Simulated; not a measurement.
**Quasiparticle gap of ZnSe (Stilleite)**

How far does one-shot GW move the PBE gap of ZnSe (Stilleite)?

Method: PBE, then G0W0 on it, plane waves, PAW.

**The experiments to reproduce.**

- Gap 2.695 ± 0.003 eV: excitonic gap from free-exciton PL, not corrected for exciton binding; photoluminescence; 300 K; bulk crystal (Bridgman-grown crystal, polished and etched) (“Alloy Disordering Effects on the Thermal Conductivity and Energy Gap Temperature Dependence of Cd1−xZnxSe Ternary Crystals Grown by the Bridgman Method”, 2023, pmc:10253836).

## (1) The structure

Symmetry: F-43m, No. 216, cubic system. The conventional cell has a = 5.668 Å, b = 5.668 Å, c = 5.668 Å, α = 90.00°, β = 90.00°, γ = 90.00°. Nearest to Zn lie 4 Se at 2.45 Å. Se has 4 Zn at 2.45 Å nearest. Farther neighbours and most contacts between anions are not listed.

The cell and positions come from the Crystallography Open Database and are kept as given unless a step says otherwise. The default PAW set here is soft_1. Its files were made with PBE.

## (2) The PBE band structure

Levels along a band path, at the cheap level, show where the edges lie and whether the meshes to come will hold them.

This step: DFT, PBE, plane waves, PAW.

The input, input.yaml:

```yaml
crystal:
  lattice:
    - [0.0, 2.8338, 2.8338]
    - [2.8338, 0.0, 2.8338]
    - [2.8338, 2.8338, 0.0]
  atoms:
    - { symbol: Zn, position: [0.0, 0.0, 0.0] }
    - { symbol: Se, position: [0.25, 0.25, 0.25] }
kpoints:
  mp_grid: { grid: [8, 8, 8] }
  band_path:
    path:
      - [[0.0, 0.0, 0.0], [-0.5, -0.5, 0.0], [-0.375, -0.375, 0.25]]
      - [[-0.375, 0.0, 0.375], [0.0, 0.0, 0.0], [0.0, 0.0, 0.5], [-0.5, -0.25, 0.25], [-0.5, -0.5, 0.0]]
    npoints: 10
hamiltonian:
  xc: pbe
  pseudopotentials: { kind: paw, paw: { folder: "./paw" } }
scf:
  occupations: { method: fermi_dirac, width: 0.02 }
  n_extra_bands: 4
output:
  eigenvalues: true
  write_density: true
  write_potential: true
  elf: true
  volumetric_format: npy
```

Run with:

```
$ dft run input.yaml --threads 3 --pin off --max-ram 92160MiB --backend cuda --events-out ev --progress --plain --runs-dir out --devices 1 --max-vram 13GiB
```

Numbers of over 12 decimals in the logs are rounded to 6 here.

Output:

```text
scf.n_extra_bands = 4 over 14 filled bands (N_el = 28.0): the run solves 18 bands
GPUs: using 1 of 1 available (devices: 1).
Engine: dft, x86_64-unknown-linux-gnu
Pseudopotentials: kind: paw
Pseudopotential: Zn, paw, valence charge 12, recommended cutoff 420 eV (normal), <dir>
Pseudopotential: Se, paw, valence charge 16, recommended cutoff 420 eV (normal), <dir>
Functional definition: PBE
  parameter kappa = 0.804
  parameter beta = 0.066725
  exchange = pbe_x(kappa = kappa, mu = beta*pi^2/3)
  correlation = pbe_c(beta = beta)
device memory: the entry about to start is reckoned to put 0.8 GiB on a device that reports 73.1 GiB free (of which the cap on the GPU budget leaves the run 13.0 GiB)
GPU FFT provider: cuFFT
GPU libraries: cuBLAS 13.8.2, cuFFT 12.4.0, cuSOLVER 12.3.4
Crystal: 2 atoms, lattice volume = 45.513 Å³
Basis set: ecut = 420 eV, 893 PW (Γ)
Bands: 18, of which v1, the nominal top of the filled ones, is band 14 counted from 1 (13 counted from 0)
Symmetry: 24 space group operations
Space group: F-43m (ITA 216), of the structure as read, at distance tolerance 3.6e-5 Å
k-points: 29 of 512 (time reversal used)
Non-local potential: Zn, projectors of the file, l = 0: 2, l = 1: 2, l = 2: 3, l = 3: 1
Non-local potential: Se, projectors of the file, l = 0: 2, l = 1: 2, l = 2: 3, l = 3: 1
PAW form: soft (Blöchl's): semilocal exchange-correlation on the pseudo side does not see the compensation charge
PAW one-centre angular grid: Zn, 590 points (default); XC on 64 Gauss nodes
PAW one-centre angular grid: Se, 590 points (default); XC on 64 Gauss nodes
Initial density: superposition of atomic densities (chi_scale 0.1, normalization cell, long waves kept (reshape's long-wave potential 0.00 eV rms))
Initial wavefunctions: pseudopotential atomic-orbital guess
GPU buffer pool allocated for 19683 grid points (all kernels)
GPU transforms: local potential and band sums: pruned to the plane-wave sphere, on 25×27×27
Functional: x = pbe(κ = 0.804, μ = 0.219515), c = pbe(β = 0.066725)
SCF iter   1: F=—  HF=-8789.872758 eV  |F-HF|=—  |Δ(HF+E_count)|=         —  Δρ=6.16e-2  dr2=1.06e0  ethr=3.10e-3  ⟨swp⟩=6.2  Hψ=2841  notcnv=0
preconditioner: auto → none  [insulator: Δε(μ)=1.156 eV  Ē_g=12.790 eV  σ=0.020 eV  W_gap=1.00  n_scr=14 (ndim 8)  ℏωp=23.4 eV  f_vac=0.060  D(μ)=0.00/eV (n_scr^D=0)  ε∞_Penn≈4.3]
SCF iter   2: F=—  HF=-8789.629472 eV  |F-HF|=—  |Δ(HF+E_count)|=   2.43e-1  Δρ=2.57e-2  dr2=2.00e-1  ethr=3.10e-3  ⟨swp⟩=3.0  Hψ=1208  notcnv=0
SCF iter   3: F=—  HF=-8789.542932 eV  |F-HF|=—  |Δ(HF+E_count)|=   8.65e-2  Δρ=1.23e-2  dr2=3.65e-2  ethr=7.13e-4  ⟨swp⟩=2.1  Hψ=1104  notcnv=0
SCF iter   4: F=—  HF=-8789.537356 eV  |F-HF|=—  |Δ(HF+E_count)|=   5.58e-3  Δρ=2.80e-3  dr2=2.07e-3  ethr=1.30e-4  ⟨swp⟩=2.0  Hψ=1103  notcnv=0
SCF iter   5: F=—  HF=-8789.537660 eV  |F-HF|=—  |Δ(HF+E_count)|=   3.03e-4  Δρ=1.03e-3  dr2=3.13e-4  ethr=7.39e-6  ⟨swp⟩=2.0  Hψ=899  notcnv=0
SCF iter   6: F=—  HF=-8789.537764 eV  |F-HF|=—  |Δ(HF+E_count)|=   1.04e-4  Δρ=7.93e-5  dr2=2.18e-6  ethr=1.12e-6  ⟨swp⟩=2.0  Hψ=945  notcnv=0
SCF iter   7: F=—  HF=-8789.537779 eV  |F-HF|=—  |Δ(HF+E_count)|=   1.50e-5  Δρ=3.67e-5  dr2=5.41e-7  ethr=7.77e-9  ⟨swp⟩=2.0  Hψ=928  notcnv=0
SCF iter   8: F=-8789.537778 eV  HF=-8789.537778 eV  |F-HF|=3.77e-8  |Δ(HF+E_count)|=   1.37e-7  Δρ=1.39e-5  dr2=4.75e-8  ethr=3.57e-10  ⟨swp⟩=1.0  Hψ=1566  notcnv=0
SCF 1 converged in 8 iterations: F = -8789.537778 eV  dr2 = 4.75e-8
  greatest PAW one-centre occupation: 1.000 electrons in one spin orbital (limit 2), on the Se atom at site 1 (counted from 0), in its partial waves of l = 2
device memory: the entry about to start is reckoned to put 1.0 GiB on a device that reports 76.0 GiB free (of which the cap on the GPU budget leaves the run 13.0 GiB)
NSCF: frozen V_eff on 62 k-points, pencils in batches of 32, up to order 80
SCF converged after 8 iterations
Free energy (F): -8789.537778 eV
Harris-Foulkes:  -8789.537778 eV  (|F-HF|=3.77e-8)
Internal energy: -8789.537778 eV  (E = F + TS)
E sigma→0 (E₀):  -8789.537778 eV
Fermi energy:    7.194677 eV
--- Per-component energies (eV) ---
  E_band       = -388.199965
  E_kinetic    = 258.346434
  E_local      = -4840.004040  (includes V_loc(G=0)·N_el)
  E_nonlocal   = 465.988597
  E_hartree    = 2238.777702
  E_xc         = -163.571203
  E_vxc        = -141.448009  (∫ρ·V_xc dr)
  E_paw        = -4028.131764  (= ΣΔE_a)
  E_vpaw       = -608.645337  (= ΣTr[D̂ρ^β])
  E_aug_tail   = -0.000658  (compensation charges beyond the density's cutoff)
  E_ewald      = -2720.942845
  E_smearing   = -0.000000  (= −TS)
  E_closure    = 0.000000  (closes the sum)
  Σ components = -8789.537778   (vs F -8789.537778, Δ=0.00e0)
--- Band table (eV; the first three rows and the last of 29) ---
  k-point 0: bands = [... 10 lower, 0.3716, 6.5414, 6.5414, 6.5414, 7.8259, 12.3501, 12.3501, 12.3501]
  k-point 1: bands = [... 10 lower, 0.3702, 5.2251, 6.3894, 6.3894, 8.8110, 12.2887, 12.6037, 12.6037]
  k-point 2: bands = [... 10 lower, 0.3717, 3.4972, 6.0644, 6.0644, 9.2857, 12.9823, 12.9823, 13.1020]
  k-point 28: bands = [... 10 lower, 0.6714, 1.8564, 3.7810, 3.8790, 12.0240, 12.0861, 13.5097, 14.2540]
```

Elapsed: 16 s, on 1 × NVIDIA H100 80GB HBM3 (shared by 6 runs) with 3 threads of AMD EPYC 7R13 (Zen 3), shared host; peak memory 0.91 GiB.

Numbers from this step:

```yaml
filled_bands: 14
gap: 1.285 eV
valence_top_at: Γ
conduction_bottom_at: Γ
least_direct_gap: 1.285 eV
```

The gap is direct, at Γ.

The electronic bands at the labelled points (eV, zero at the top of the highest nominally filled band):

| point | band 11 | band 12 | band 13 | band 14 | band 15 | band 16 | band 17 | band 18 |
| --- | --- | --- | --- | --- | --- | --- | --- | --- |
| Γ | -6.17 | 0.00 | 0.00 | 0.00 | 1.28 | 5.81 | 5.81 | 5.81 |
| halfway | -6.15 | -2.88 | -1.25 | -1.25 | 3.92 | 4.03 | 8.03 | 8.03 |
| X | -5.99 | -4.75 | -2.19 | -2.19 | 2.99 | 3.46 | 10.72 | 11.25 |
| halfway | -5.96 | -4.74 | -2.56 | -2.08 | 3.26 | 4.06 | 9.95 | 10.50 |
| U | -5.91 | -4.72 | -3.09 | -1.79 | 3.59 | 5.60 | 9.04 | 9.27 |
| jump to K | -5.91 | -4.72 | -3.09 | -1.79 | 3.59 | 5.60 | 9.04 | 9.27 |
| halfway | -6.15 | -3.33 | -1.74 | -0.50 | 3.79 | 5.96 | 6.66 | 6.69 |
| Γ | -6.17 | 0.00 | 0.00 | 0.00 | 1.28 | 5.81 | 5.81 | 5.81 |
| halfway | -6.17 | -3.04 | -0.48 | -0.48 | 2.74 | 6.44 | 6.44 | 6.56 |
| L | -6.01 | -5.23 | -0.87 | -0.87 | 2.54 | 6.39 | 6.39 | 8.57 |
| halfway | -5.96 | -4.89 | -2.41 | -1.46 | 4.23 | 5.55 | 7.41 | 8.67 |
| W | -5.87 | -4.68 | -2.76 | -2.66 | 5.48 | 5.54 | 6.97 | 7.71 |
| halfway | -5.93 | -4.72 | -2.48 | -2.44 | 3.88 | 4.29 | 9.21 | 9.30 |
| X | -5.99 | -4.75 | -2.19 | -2.19 | 2.99 | 3.46 | 10.72 | 11.25 |

ELF in the ac plane of a cell with a along [110], b along [-110] and c along [001] of the cube at fractional y = 0.000, with atoms of Zn and Se within 0.2 Å of it. It is the smooth field of the valence electrons, not physical close to the nuclei.

Ten even steps from '_' (0.00) to '@' (0.80), each cell a mean:
```
____::++%%%%%%##--..______::++%%%%%%##--..__
....==%%@@@@@@@@**::......==%%@@@@@@@@**::..
::--##@@%%++**@@@@==::::--##@@%%++**@@@@==::
::==%%@@++..--%%@@**::::==%%@@++..--%%@@**::
..--##@@##==++%%%%++....--##@@##==++%%%%++..
__::**%%@@@@@@%%##--____::**%%@@@@@@%%##--__
____--**%%%%%%##==..______--**%%%%%%##==..__
______::==++++--..__________::==++++--..____
________......________________......________
____________________________________________
....________________......________________..
......__________............__________......
..::....______....::....::....______....::..
__..::..........::..____..::..........::..__
____..::==++==--::..______..::==++==--::..__
```
Columns run along a (8.0 Å), rows up along c (5.7 Å), edges of the conventional cell, whose origin can differ from the input's. Atoms in or near the plane, at fractional coordinates: Zn at (0.50, 0.00), Zn at (0.00, 0.00), Se at (0.75, 0.75), Se at (0.25, 0.75).

Electrostatic potential energy in the ac plane of a cell with a along [110], b along [-110] and c along [001] of the cube at fractional y = 0.000, with atoms of Zn and Se within 0.2 Å of it. With pseudopotentials it is smooth inside the atoms' cores, unlike the true potential.

Ten even steps from '0' (-49 eV) to '9' (11 eV), each cell a mean:
```
0168988983001689889830
3588766786335887667863
8887788688888877886888
9986899679999868996799
9997798689999977986899
9998666799999986667999
9999988999999999889999
9999999999999999999999
9999999999999999999999
9999999999999999999999
9999999999999999999999
9999999999999999999999
6799999998667999999986
1379999985113799999851
0069999982000699999820
```
Columns run along a (8.0 Å; values clipped at the 3rd and 97th percentile), rows up along c (5.7 Å), edges of the conventional cell, whose origin can differ from the input's. Atoms in or near the plane, at fractional coordinates: Zn at (0.50, 0.00), Zn at (0.00, 0.00), Se at (0.75, 0.75), Se at (0.25, 0.75).

## (3) G0W0 on the 6×6×6 mesh

Now the one-shot GW correction: screening in the RPA, then the self-energy of the levels asked for.

This step: G0W0 on PBE, plane waves, PAW.

input.yaml, the sections that differ from step 2:

```yaml
kpoints:
  mp_grid: { grid: [6, 6, 6] }
scf:
  occupations: { method: fixed }
gw:
  n_empty_bands: 292
  ecut_chi: 200.0
  qp_bands: [v2, c2]
  qp_kpoints: band_edges
  screening: { model: contour_deformation }
# crystal, hamiltonian: as in step 2
# output: removed
```

Output:

```text
GPUs: using 1 of 1 available (devices: 1).
[...]
GPU FFT provider: cuFFT
GPU libraries: cuBLAS 13.8.2, cuFFT 12.4.0, cuSOLVER 12.3.4
Crystal: 2 atoms, lattice volume = 45.513 Å³
Basis set: ecut = 420 eV, 893 PW (Γ)
Bands: 18, of which v1, the nominal top of the filled ones, is band 14 counted from 1 (13 counted from 0)
Symmetry: 24 space group operations
[...]
k-points: 16 of 216 (time reversal used)
[...]
GPU buffer pool allocated for 19683 grid points (all kernels)
[...]
SCF iter   1: F=—  HF=-8789.866734 eV  |F-HF|=—  |Δ(HF+E_count)|=         —  Δρ=6.16e-2  dr2=1.05e0  ethr=3.10e-3  ⟨swp⟩=4.5  Hψ=1409  notcnv=0  defer=24
[...]
SCF iter   8: F=-8789.532596 eV  HF=-8789.532596 eV  |F-HF|=3.05e-8  |Δ(HF+E_count)|=   1.12e-7  Δρ=1.25e-5  dr2=3.89e-8  ethr=3.57e-10  ⟨swp⟩=3.2  Hψ=1226  notcnv=0
SCF 1 converged in 8 iterations: F = -8789.532596 eV  dr2 = 3.89e-8
[...]
NSCF: frozen V_eff on 16 k-points, pencils in batches of 32, up to order 72
the band table was solved once the SCF had ended and its energy, with any forces and stress, was formed, with the checks that follow a solve (1677 applications of the Hamiltonian). They found nothing against the state; the energy, forces and stress were not computed again (output.eigenvalues in the input reference)
[...]
NSCF: frozen V_eff on 16 k-points
G₀W₀ screening: q 1/16
[... further progress lines ...]
[...]
SCF converged after 8 iterations
Free energy (F): -8789.532596 eV
[...]
Internal energy: -8789.532596 eV  (E = F + TS)
E sigma→0 (E₀):  -8789.532596 eV
Fermi energy:    6.544767 eV
[...]
--- Band table (eV; the first three rows and the last of 16) ---
  k-point 0: bands = [... 10 lower, 0.3713, 6.5448, 6.5448, 6.5448, 7.8279, 12.3510, 12.3510, 12.3510]
  k-point 1: bands = [... 10 lower, 0.3695, 4.6398, 6.2920, 6.2920, 9.0899, 12.4158, 12.7532, 12.7532]
  k-point 2: bands = [... 10 lower, 0.3777, 2.4879, 5.8639, 5.8639, 9.2213, 13.0263, 13.0263, 14.1075]
  k-point 15: bands = [... 10 lower, 0.6421, 1.8384, 3.9204, 3.9911, 11.0144, 11.3476, 14.8108, 15.1460]
--- G₀W₀: contour deformation, 7 samples at zero and on the imaginary axis and 3 off it, 216 q-points, 292 empty bands' worth ---
  eigenvalues of the whole cell's RPA ε∞ on this k-mesh (on a slab, of 1 + 4πα/V) = 8.5302, 8.5302, 8.5302; static W/v taken at q = 0 is 0.117230
  bands read: the sum over 306 bands ends inside a degenerate multiplet in 3 slots, whose members it reads at an even weight; the widest, k=0: bands 305 to 307 (counted from 1) at 2/3 each
  gw.qp_kpoints: band_edges: 9 of 16 stored k-points solved, in 1 pass; an edge of the gap read off the rows below is read off those points alone
    valence top: of the k-points left out ik 7 came nearest to being solved in a further pass, in band 14 (counted from 1, as in the quasiparticle table): it holds the edge there only if its correction is more favourable than any solved in that band by at least 0.900 eV; those differ by 0.074 eV
    conduction bottom: of the k-points left out ik 10 came nearest to being solved in a further pass, in band 15 (counted from 1, as in the quasiparticle table): it holds the edge there only if its correction is more favourable than any solved in that band by at least 1.946 eV; those differ by 0.331 eV
    ik  band        ε_KS         Σx   Σc(E_QP)       V_xc       Z   E_QP_lin       E_QP  E_QP is
     0    13      6.5448   -21.8076     2.0326   -18.8852  0.7630     5.6272     5.6550  root
     0    14      6.5448   -21.8076     2.0326   -18.8852  0.7630     5.6272     5.6550  root
     0    15      7.8279    -9.8091    -3.8294   -13.8307  0.7915     8.0208     8.0201  root
     0    16     12.3510    -6.9755    -4.4651   -11.6489  0.7729    12.5603    12.5593  root
     1    13      6.2920   -21.3509     2.0730   -18.3763  0.7617     5.3609     5.3905  root
     1    14      6.2920   -21.3509     2.0730   -18.3763  0.7617     5.3609     5.3905  root
     1    15      9.0899   -10.0160    -3.8974   -14.0974  0.7842     9.2746     9.2739  root
     1    16     12.4158    -7.6970    -4.4528   -12.3082  0.7704    12.5749    12.5742  root
     2    13      5.8639   -20.6601     2.1585   -17.5790  0.7587     4.9087     4.9413  root
     2    14      5.8639   -20.6601     2.1585   -17.5790  0.7587     4.9087     4.9413  root
     2    15      9.2213    -8.8948    -4.0368   -13.1609  0.7870     9.4518     9.4507  root
     2    16     13.0263    -7.1897    -4.5504   -11.9318  0.7643    13.2189    13.2181  root
     3    13      5.6760   -20.3480     2.1916   -17.2255  0.7574     4.7110     4.7450  root
     3    14      5.6760   -20.3480     2.1916   -17.2255  0.7574     4.7110     4.7450  root
     3    15      9.0846    -8.9482    -3.9777   -13.1508  0.7880     9.3106     9.3096  root
     3    16     12.9324    -7.1754    -4.4522   -11.7994  0.7668    13.1049    13.1042  root
     4    13      5.8559   -20.6952     2.1648   -17.6114  0.7587     4.9046     4.9370  root
     4    14      5.8559   -20.6952     2.1648   -17.6114  0.7587     4.9046     4.9370  root
     4    15      9.8182   -10.8995    -3.9736   -15.0643  0.7769    10.0103    10.0095  root
     4    16     11.2203    -6.6824    -4.2006   -11.0187  0.7838    11.3564    11.3560  root
     6    13      4.6490   -19.6688     2.4516   -16.2790  0.7478     3.6724     3.7108  root
     6    14      5.2926   -19.8198     2.2783   -16.5974  0.7541     4.3119     4.3486  root
     6    15     10.1857    -9.2541    -4.1181   -13.5983  0.7804    10.4129    10.4118  root
     6    16     12.3107    -7.2415    -4.3701   -11.7272  0.7703    12.4266    12.4263  root
     8    13      5.0966   -19.6980     2.3196   -16.4435  0.7525     4.1250     4.1617  root
     8    14      6.1615   -21.1173     2.0920   -18.1160  0.7608     5.2216     5.2521  root
     8    15     10.1211    -9.8104    -4.2826   -14.3714  0.7762    10.4014    10.3996  root
     8    16     12.3179    -7.8818    -4.3187   -12.3131  0.7732    12.4308    12.4305  root
     9    13      4.8047   -19.1887     2.4020   -15.8297  0.7489     3.8073     3.8477  root
     9    14      4.8047   -19.1887     2.4020   -15.8297  0.7489     3.8073     3.8477  root
     9    15      9.9678    -7.0262    -3.8338   -10.9101  0.7919    10.0179    10.0178  root
     9    16     10.4590    -8.9547    -4.0840   -13.2166  0.7795    10.6374    10.6367  root
    12    13      4.3580   -18.3308     2.4557   -14.9110  0.7441     3.3511     3.3938  root
    12    14      4.3580   -18.3308     2.4557   -14.9110  0.7441     3.3511     3.3938  root
    12    15      9.5320    -7.0757    -3.6212   -10.6440  0.7953     9.4792     9.4791  root
    12    16     10.0068    -9.0050    -3.8846   -13.0760  0.7845    10.1939    10.1932  root
```

Elapsed: 31 s, on 1 × NVIDIA H100 80GB HBM3 (shared by 6 runs) with 3 threads; peak memory 1.4 GiB; 17 s of CPU time.

This step gave:

| Quantity | Value |
| --- | --- |
| bands summed | 306 |
| RPA ε∞ on this mesh (eigenvalues) | 8.530, 8.530, 8.530 |
| plane waves in the screening matrix | 283 |
| q-points in the mesh | 216 |
| G0W0 gap on the mesh | 2.365 eV |
| k of the valence top | 0, 0, 0 |
| k of the conduction bottom | 0, 0, 0 |
| starting gap on the mesh | 1.283 eV |
| Z at the valence top | 0.7630 |
| Z at the conduction bottom | 0.7915 |
| least direct G0W0 gap on the computed points | 2.365 eV |

The gap on the mesh goes from 1.28 eV to 2.37 eV, a correction of +1.08 eV. Between the two edge states, bare exchange in place of the xc potential would open the gap by 6.94 eV, and correlation takes back 5.86 eV.

(Continued in part 2 of 2.)

[Paths, hosts, dates, memory and timing lines, banners, echoed tables and standing remarks are left out of the program output.]

[Logs are printed without paths, hosts, clocks, repeated set-up lines and the standing remarks that a program may print on its own settings, such as how far it seeks lower states.]

[Runs of the session that timed out or met a known fault of the program may be left out.]

[Cells called generated may have been cut or substituted from an entry of the Crystallography Open Database or the Materials Project.]

[Hosts, paths, dates, database ids (printed as entryN), source tags and the programs' standing remarks are cut or masked in the printed files.]
